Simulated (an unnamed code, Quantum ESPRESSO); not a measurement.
## AlN (F-43m): what a setting does to the phonons

Which settings are enough for the phonons of AlN (F-43m)?

Method: DFT LDA, scalar-relativistic, plane waves, PseudoDojo stringent norm-conserving pseudopotentials, in Quantum ESPRESSO 7.5.

### Step 1. Starting point

Symmetry: F-43m, No. 216, cubic system. Conventional cell: a = 4.368 Å, b = 4.368 Å, c = 4.368 Å, α = 90.00°, β = 90.00°, γ = 90.00°. Nearest to Al lie 4 N at 1.89 Å. N has 4 Al at 1.89 Å nearest. Farther neighbours and most contacts between anions are not listed.

### Step 2. A first look

A cheap run with smearing and empty bands tells whether the crystal has a gap, which decides between fixed occupations and smearing later on.

probe.in reads:

```
 &control
    calculation='scf',
    prefix='x',
    outdir='./tmp',
    pseudo_dir='./pseudo',
    tprnfor=.true.,
    tstress=.true.,
    verbosity='high',
 /
 &system
    ibrav=0,
    nat=2,
    ntyp=2,
    ecutwfc=84.0,
    occupations='smearing',
    smearing='gaussian',
    degauss=0.01,
 /
 &electrons
    conv_thr=1.0d-07,
    mixing_beta=0.7,
    electron_maxstep=100,
 /
ATOMIC_SPECIES
 Al     26.9815  Al.upf
 N      14.0070  N.upf
CELL_PARAMETERS angstrom
    -2.183993560    0.000000000    2.183993560
     0.000000000    2.183993560    2.183993560
    -2.183993560    2.183993560    0.000000000
ATOMIC_POSITIONS crystal
 Al     0.000000000   0.000000000   0.000000000
 N      0.750000000   0.750000000   0.750000000
K_POINTS automatic
 8 8 8 0 0 0
```

Launch:

```bash
> OMP_NUM_THREADS=1 mpirun -n 2 pw.x -nk 2 -in probe.in > probe.out
```

Output:

```text
[banners, grids, parts of the stress and lines that vanish by symmetry left out]
Program PWSCF v.7.5
     Message from routine setup:
     using ibrav=0 with symmetry is DISCOURAGED, use correct ibrav instead
[...]
kinetic-energy cutoff     =      84.0000  Ry
     charge density cutoff     =     336.0000  Ry
     scf convergence threshold =      1.0E-07
[...]
Exchange-correlation= SLA  PW   NOGX NOGC
                           (   1   4   0   0   0   0   0)
[...]
24 Sym. Ops. (no inversion) found
[...]
(     0          1          0      )
                  (     0          0          1      )
[...]
(  0.0000000  1.0000000  0.0000000 )
                  ( -0.0000000 -0.0000000  1.0000000 )
[...]
(     1          0         -1      )
                  (     0          0         -1      )
[...]
(  0.0000000  1.0000000  0.0000000 )
[...]
(    -1          0          1      )
                  (    -1          0          0      )
[...]
( -0.0000000 -0.0000000  1.0000000 )
                  (  0.0000000 -1.0000000 -0.0000000 )
[...]
number of k points=    29  Gaussian smearing, width (Ry)=  0.0100
[...]
End of self-consistent calculation
[...]
the Fermi energy is     9.0377 ev
!    total energy              =     -25.68364345 Ry
[...]
convergence has been achieved in   8 iterations
[...]
atom    1 type  1   force =     0.00000000   -0.00000000    0.00000000
     atom    2 type  2   force =    -0.00000000    0.00000000   -0.00000000
[...]
Total force =     0.000000     Total SCF correction =     0.000000
[...]
total   stress  (Ry/bohr**3)                   (kbar)     P=      -47.95
[...]
XML data file, charge density, pseudopotentials, collected wavefunctions

   JOB DONE.
```

It took 3 s on 2 MPI ranks of AMD EPYC 9R14 (Zen 4), shared host; 5.6 s of CPU time.

Numbers from this step:

```
volume per atom   : 10.42 Å³
pressure          : -4.795 GPa
gap on the k-mesh : 3.260 eV
```

A gap of 3.3 eV opens on this mesh, so the crystal is taken as an insulator; the start stands at -4.8 GPa.

### Step 3. Relaxation

The relaxation runs at a cutoff a fifth above that of the response, since stress converges more slowly with the basis than frequencies do. Forces and stress are brought to rest with tight thresholds.

relax.in reads:

```
 &control
    calculation='vc-relax',
    prefix='x',
    outdir='./tmp',
    pseudo_dir='./pseudo',
    tprnfor=.true.,
    tstress=.true.,
    forc_conv_thr=2.0d-05,
    etot_conv_thr=1.0d-07,
    nstep=40,
 /
 &system
    ibrav=0,
    nat=2,
    ntyp=2,
    ecutwfc=101,
    occupations='fixed',
    nbnd=6,
 /
 &electrons
    conv_thr=1.0d-11,
    mixing_beta=0.7,
    electron_maxstep=100,
 /
 &ions
 /
 &cell
    press_conv_thr=0.2,
 /
ATOMIC_SPECIES
 Al     26.9815  Al.upf
 N      14.0070  N.upf
CELL_PARAMETERS angstrom
    -2.183993560    0.000000000    2.183993560
     0.000000000    2.183993560    2.183993560
    -2.183993560    2.183993560    0.000000000
ATOMIC_POSITIONS crystal
 Al     0.000000000   0.000000000   0.000000000
 N      0.750000000   0.750000000   0.750000000
K_POINTS automatic
 8 8 8 0 0 0
```

Launch:

```bash
> OMP_NUM_THREADS=1 mpirun -n 2 pw.x -nk 2 -in relax.in > relax.out
```

Output:

```text
[banners, grids, parts of the stress and lines that vanish by symmetry left out]
[banner, memory and clock lines left out]
Program PWSCF v.7.5

[...]
kinetic-energy cutoff     =     101.0000  Ry
     charge density cutoff     =     404.0000  Ry
     scf convergence threshold =      1.0E-11
[...]
energy convergence thresh.=      1.0E-07
     force convergence thresh. =      2.0E-05
     press convergence thresh. =      2.0E-01
     Exchange-correlation= SLA  PW   NOGX NOGC
                           (   1   4   0   0   0   0   0)
[...]
24 Sym. Ops. (no inversion) found
[...]
number of k points=    29
[...]
End of self-consistent calculation
[...]
highest occupied, lowest unoccupied level (ev):     6.6468    9.9053
!    total energy              =     -25.68367886 Ry
[...]
convergence has been achieved in  13 iterations
[...]
atom    1 type  1   force =     0.00000000    0.00000000    0.00000000
     atom    2 type  2   force =     0.00000000    0.00000000    0.00000000
     Total force =     0.000000     Total SCF correction =     0.000000
[...]
total   stress  (Ry/bohr**3)                   (kbar)     P=      -48.35
[...]
number of bfgs steps    =   0
[...]
CELL_PARAMETERS (angstrom)
[...]
ATOMIC_POSITIONS (crystal)
Al               0.0000000000        0.0000000000       -0.0000000000
N                0.7500000000        0.7500000000        0.7500000000
[...]
New effective cutoffs (rho, wfc):  409.99  102.67
[...]
End of self-consistent calculation
[...]
highest occupied, lowest unoccupied level (ev):     6.9046   10.1754
!    total energy              =     -25.68424014 Ry
[...]
convergence has been achieved in   9 iterations
[...]
atom    1 type  1   force =     0.00000000    0.00000000    0.00000000
     atom    2 type  2   force =     0.00000000    0.00000000    0.00000000
     Total force =     0.000000     Total SCF correction =     0.000000
[...]
total   stress  (Ry/bohr**3)                   (kbar)     P=        1.33
[...]
number of bfgs steps    =   1
[...]
CELL_PARAMETERS (angstrom)
[...]
ATOMIC_POSITIONS (crystal)
Al               0.0000000000        0.0000000000       -0.0000000000
N                0.7500000000        0.7500000000        0.7500000000
[...]
New effective cutoffs (rho, wfc):  409.81  102.63
[...]
End of self-consistent calculation
[...]
highest occupied, lowest unoccupied level (ev):     6.8977   10.1682
!    total energy              =     -25.68424053 Ry
[...]
convergence has been achieved in   9 iterations
[...]
atom    1 type  1   force =     0.00000000    0.00000000    0.00000000
     atom    2 type  2   force =     0.00000000    0.00000000    0.00000000
     Total force =     0.000000     Total SCF correction =     0.000000
[...]
total   stress  (Ry/bohr**3)                   (kbar)     P=       -0.05
[...]
number of bfgs steps    =   2
[...]
small trust_radius: resetting bfgs history
[...]
CELL_PARAMETERS (angstrom)
[...]
ATOMIC_POSITIONS (crystal)
Al               0.0000000000        0.0000000000       -0.0000000000
N                0.7500000000        0.7500000000        0.7500000000
[...]
New effective cutoffs (rho, wfc):  409.82  102.63
[...]
End of self-consistent calculation
[...]
highest occupied, lowest unoccupied level (ev):     6.8980   10.1685
!    total energy              =     -25.68424053 Ry
[...]
convergence has been achieved in   6 iterations
[...]
atom    1 type  1   force =    -0.00000000   -0.00000000    0.00000000
     atom    2 type  2   force =    -0.00000000   -0.00000000   -0.00000000
     Total force =     0.000000     Total SCF correction =     0.000000
[...]
total   stress  (Ry/bohr**3)                   (kbar)     P=        0.00
[...]
bfgs converged in   4 scf cycles and   3 bfgs steps
[...]
End of BFGS Geometry Optimization
     Final enthalpy           =     -25.6842405333 Ry
     File ./tmp/x.bfgs deleted, as requested
[...]
CELL_PARAMETERS (angstrom)
[...]
ATOMIC_POSITIONS (crystal)
Al               0.0000000000        0.0000000000       -0.0000000000
N                0.7500000000        0.7500000000        0.7500000000
[...]
Final scf calculation at the relaxed structure.
[...]
kinetic-energy cutoff     =     101.0000  Ry
     charge density cutoff     =     404.0000  Ry
     scf convergence threshold =      1.0E-13
[...]
press convergence thresh. =      2.0E-01
     Exchange-correlation= SLA  PW   NOGX NOGC
                           (   1   4   0   0   0   0   0)
[...]
24 Sym. Ops. (no inversion) found
[...]
number of k points=    29
[...]
c_bands:  1 eigenvalues not converged
     c_bands:  1 eigenvalues not converged
     c_bands:  1 eigenvalues not converged
     c_bands:  1 eigenvalues not converged
     c_bands:  1 eigenvalues not converged
[...]
End of self-consistent calculation
[...]
highest occupied, lowest unoccupied level (ev):     6.8980   10.1685
!    total energy              =     -25.68423497 Ry
[...]
convergence has been achieved in  18 iterations
[...]
atom    1 type  1   force =     0.00000000    0.00000000    0.00000000
     atom    2 type  2   force =     0.00000000    0.00000000    0.00000000
     Total force =     0.000000     Total SCF correction =     0.000000
[...]
total   stress  (Ry/bohr**3)                   (kbar)     P=        0.02
[...]
XML data file, charge density, pseudopotentials, collected wavefunctions
```

Elapsed: 14 s, on 2 MPI ranks.

The steps of the relaxation:

| step | energy less that of the first step (eV) | largest force (eV/Å) | pressure (GPa) | volume (Å³) |
| --- | --- | --- | --- | --- |
| 1 | 0.0000 | 0.0000 | -4.83 | 20.83 |
| 2 | -0.0076 | 0.0000 | 0.13 | 20.33 |
| 3 | -0.0076 | 0.0000 | -0.01 | 20.34 |
| 4 | -0.0076 | 0.0000 | 0.00 | 20.34 |
| 5 | -0.0076 | 0.0000 | 0.00 | 20.34 |

| conventional cell, symmetrised | before | after | change |
| --- | --- | --- | --- |
| a (Å) | 4.368 | 4.333 | -0.8 % |
| b (Å) | 4.368 | 4.333 | -0.8 % |
| c (Å) | 4.368 | 4.333 | -0.8 % |
| volume (Å³/atom) | 10.42 | 10.17 | -2.4 % |

The relaxed structure:

```xyz
2
Lattice="-2.1665 0.0000 2.1665 0.0000 2.1665 2.1665 -2.1665 2.1665 0.0000" Properties=species:S:1:pos:R:3 pbc="T T T"
Al    0.0000    0.0000    0.0000
N    -3.2498    3.2498    3.2498
```

The last row of the table of steps is pw.x's closing run on a basis chosen anew for the final cell, so its energy can jump.

Read from the output:

- volume per atom: 10.17 Å³
- pressure: 0.002 GPa
- gap on the k-mesh: 3.271 eV

The volume changes by -2.4 % from the cell with which this run began.

### Step 4. Self-consistent run for the response

The response is built on this ground state, so it is converged far tighter than an energy would need. With a gap, occupations are fixed, which also allows the response to an electric field.

scf.in reads:

```
 &control
    calculation='scf',
    prefix='x',
    outdir='./tmp',
    pseudo_dir='./pseudo',
    tprnfor=.true.,
    tstress=.true.,
 /
 &system
    ibrav=0,
    nat=2,
    ntyp=2,
    ecutwfc=84.0,
    occupations='fixed',
    nbnd=6,
 /
 &electrons
    conv_thr=1.0d-12,
    mixing_beta=0.7,
    electron_maxstep=100,
 /
ATOMIC_SPECIES
 Al     26.9815  Al.upf
 N      14.0070  N.upf
CELL_PARAMETERS angstrom
    -2.166501375    0.000000000    2.166501375
     0.000000000    2.166501375    2.166501375
    -2.166501375    2.166501375    0.000000000
ATOMIC_POSITIONS crystal
 Al     0.000000000   0.000000000   0.000000000
 N      0.750000000   0.750000000   0.750000000
K_POINTS automatic
 8 8 8 0 0 0
```

Launch:

```bash
> OMP_NUM_THREADS=1 mpirun -n 2 pw.x -nk 2 -in scf.in > scf.out
```

Output:

```text
[banners, grids, parts of the stress and lines that vanish by symmetry left out]
[banner, memory and clock lines left out]
Program PWSCF v.7.5

[...]
kinetic-energy cutoff     =      84.0000  Ry
     charge density cutoff     =     336.0000  Ry
     scf convergence threshold =      1.0E-12
[...]
Exchange-correlation= SLA  PW   NOGX NOGC
                           (   1   4   0   0   0   0   0)
[...]
24 Sym. Ops. (no inversion) found
[...]
number of k points=    29
[...]
End of self-consistent calculation
[...]
highest occupied, lowest unoccupied level (ev):     6.8981   10.1686
!    total energy              =     -25.68419865 Ry
[...]
convergence has been achieved in  19 iterations
[...]
atom    1 type  1   force =    -0.00000000   -0.00000000   -0.00000000
     atom    2 type  2   force =    -0.00000000   -0.00000000    0.00000000
     Total force =     0.000000     Total SCF correction =     0.000000
[...]
total   stress  (Ry/bohr**3)                   (kbar)     P=        0.12
[...]
XML data file, charge density, pseudopotentials, collected wavefunctions
```

Elapsed: 4.3 s, on 2 MPI ranks.

This step gave:

```
pressure          : 0.01200 GPa
gap on the k-mesh : 3.270 eV
```

The cell stands at 0.012 GPa, close enough for phonons.

(Part 1 of 5 ends here.)

[Host names and launcher messages were left out of these logs when they were recorded.]

[Logs are printed without paths, hosts, clocks, repeated set-up lines and the standing remarks that a program may print on its own settings, such as how far it seeks lower states.]

[Hosts, paths, dates, database ids (printed as entryN), source tags and the programs' standing remarks are cut or masked in the printed files.]
